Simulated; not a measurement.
# LaOF (P4/nmm): the host for defect calculations

Aim: the runs on the perfect crystal LaOF (P4/nmm) that a defect calculation needs first.

Program: an electronic-structure code. Level of theory: plane-wave PAW DFT, r2SCAN; single point of the host's primitive cell on a dense mesh, in the first sound run; inputs show where later runs differ. Results are calculated unless marked as measured.

Most raw output is cut from this account.

## 1. Starting point

Symmetry: P4/nmm, No. 129, tetragonal system. The conventional cell has a = 4.077 Å, b = 4.077 Å, c = 5.825 Å, α = 90.00°, β = 90.00°, γ = 90.00°. Nearest to La lie 4 O at 2.39 Å and 4 F at 2.63 Å. Nearest to O lie 4 La at 2.39 Å. F has 4 La at 2.63 Å nearest. Farther neighbours and most contacts between anions are not listed.

## 2. Primitive cell on a dense mesh

A dense mesh gives the host's converged energy, against which the supercell's sampling is tested.

Contents of dense/input.yaml:

```yaml
crystal:
  lattice:
    - [4.0768104125, 0.0, 0.0]
    - [0.0, 4.0768104125, 0.0]
    - [0.0, 0.0, 5.8253767652]
  atoms:
    - { symbol: La, position: [0.5, 0.0, 0.715585815] }
    - { symbol: La, position: [0.0, 0.5, 0.284414185] }
    - { symbol: O, position: [0.0, 0.0, 0.5] }
    - { symbol: O, position: [0.5, 0.5, 0.5] }
    - { symbol: F, position: [0.5, 0.5, 0.0] }
    - { symbol: F, position: [0.0, 0.0, 0.0] }
basis:
  ecutwfc: 500
  xc_grid: 2
hamiltonian:
  xc: r2scan
kpoints:
  mp_grid: { grid: [7, 7, 5] }
scf:
  occupations: { method: fermi_dirac, width: 0.01 }
  max_iter: 80
```

Started as:

```console
> dft run input.yaml --threads 4 --pin off --max-ram 7536MiB --backend cpu --events-out ev --progress --plain --runs-dir out
```

It took 3.7 s on 4 threads of AMD EPYC 7R43, shared host; peak memory 0.52 GiB.

## 3. Self-consistent run

This step: plane-wave PAW DFT, r2SCAN; single point of the defect-free supercell, a test of its k-points.

System of this step: LaOF (P4/nmm). The cell holds 48 atoms: 16 La, 16 O and 16 F. Its edges and angles: a = 8.154 Å, b = 8.154 Å, c = 11.651 Å, α = 90.0°, β = 90.0°, γ = 90.0°.

Contents of pristine.sampling/input.yaml:

```yaml
crystal:
  lattice:
    - [8.1536208249, 0.0, 0.0]
    - [0.0, 8.1536208249, 0.0]
    - [0.0, 0.0, 11.6507535303]
  atoms:
    - { symbol: La, position: [0.25, 0.0, 0.3577929075] }
    - { symbol: La, position: [0.0, 0.25, 0.1422070925] }
    - { symbol: O, position: [0.0, 0.0, 0.25] }
    - { symbol: O, position: [0.25, 0.25, 0.25] }
    - { symbol: F, position: [0.25, 0.25, 0.0] }
    - { symbol: F, position: [0.0, 0.0, 0.0] }
    - { symbol: La, position: [0.25, 0.0, 0.8577929075] }
    - { symbol: La, position: [0.0, 0.25, 0.6422070925] }
[... 36 atom lines left out ...]
    - { symbol: O, position: [0.5, 0.5, 0.75] }
    - { symbol: O, position: [0.75, 0.75, 0.75] }
    - { symbol: F, position: [0.75, 0.75, 0.5] }
    - { symbol: F, position: [0.5, 0.5, 0.5] }
basis:
  ecutwfc: 500
  xc_grid: 2
hamiltonian:
  xc: r2scan
kpoints:
  mp_grid: { grid: [1, 1, 1] }
scf:
  occupations: { method: fermi_dirac, width: 0.01 }
  max_iter: 80
```

Wall time 7.7 s (4 threads); peak memory 1.3 GiB.

This step gave:

```
energy over dense mesh : 0.02700 eV/atom
```

## 4. Defect free supercell relaxed from its symmetric sites

This cell, the one that will hold the defects, is built from the relaxed host. Its coarser k-points can move the atoms a little, so it is relaxed from the symmetric sites, as the reference for the test of stability.

This step: plane-wave PAW DFT, r2SCAN; relaxation of the defect-free supercell from its symmetric sites.

pristine.symmetric/input.yaml, as its differences from pristine.sampling/input.yaml of step 3:

```diff
@@ -64 +64,12 @@
   max_iter: 80
+output:
+  forces: true
+relax:
+  f_tol: 0.01
+  max_steps: 60
+  escape_saddle: false
+checkpoint:
+  write: "../pristine.symmetric.run"
+  compress: false
+  write_wavefunctions: false
+  write_every: 100000
```

Wall time 32 s (4 threads); peak memory 1.3 GiB.

Hardly anything moved in the relaxation; the energy changed by under 0.2 meV an atom.

## 5. Defect free supercell relaxed from displaced atoms

This step: plane-wave PAW DFT, r2SCAN; relaxation of the defect-free supercell from random displacements, a test of the host's stability.

pristine.rattled/input.yaml, as its differences from pristine.symmetric/input.yaml of step 4:

```diff
@@ -68,6 +68,6 @@
   f_tol: 0.01
-  max_steps: 60
-  escape_saddle: false
+  max_steps: 120
+  random_displacement: { amplitude: 0.08, seed: 57 }
 checkpoint:
-  write: "../pristine.symmetric.run"
+  write: "../pristine.rattled.run"
   compress: false
```

Run time: 54 s. Hardware: 4 threads; peak memory 1.3 GiB; 3.3 min of CPU time.

Step by step:

```tsv
step	energy less that of the first step (eV)	largest force component (eV/Å)
1	0.0000	1.5903
2	0.6836	2.7821
3	-1.1557	0.0405
4	-1.1579	0.0020
5	-1.1579	0.0020
```

Relaxation step 2 was tried and not accepted.

The relaxation ends 24 meV an atom lower than the displaced start, with a largest force component of 0.0020 eV/Å.

## 6. Outcome

| Property | Result |
| --- | --- |
| supercell relaxed in its symmetry less the displaced and relaxed one | 0.000 eV |
| energy an atom at the zone centre alone less that on the dense mesh | 0.027 eV |

In words: Step 5: The energy fell by 1.158 eV from the randomly displaced start; the atoms end within 0.005 Å of the sites as typed, once the mean shift is taken out. The displaced cell ends within 0.01 eV of the symmetric one relaxed in its symmetry, so no lower structure shows in this supercell. All at zero temperature.

[Logs are printed without paths, hosts, clocks, repeated set-up lines and the standing remarks that a program may print on its own settings, such as how far it seeks lower states.]

[Hosts, paths, dates, database ids (printed as entryN), source tags and the programs' standing remarks are cut or masked in the printed files.]

[Runs of the host that timed out are not shown.]

[For some hosts the program warned that the k-mesh of the response run may be too coarse for force constants and the static dielectric constant; such warnings are not always shown.]
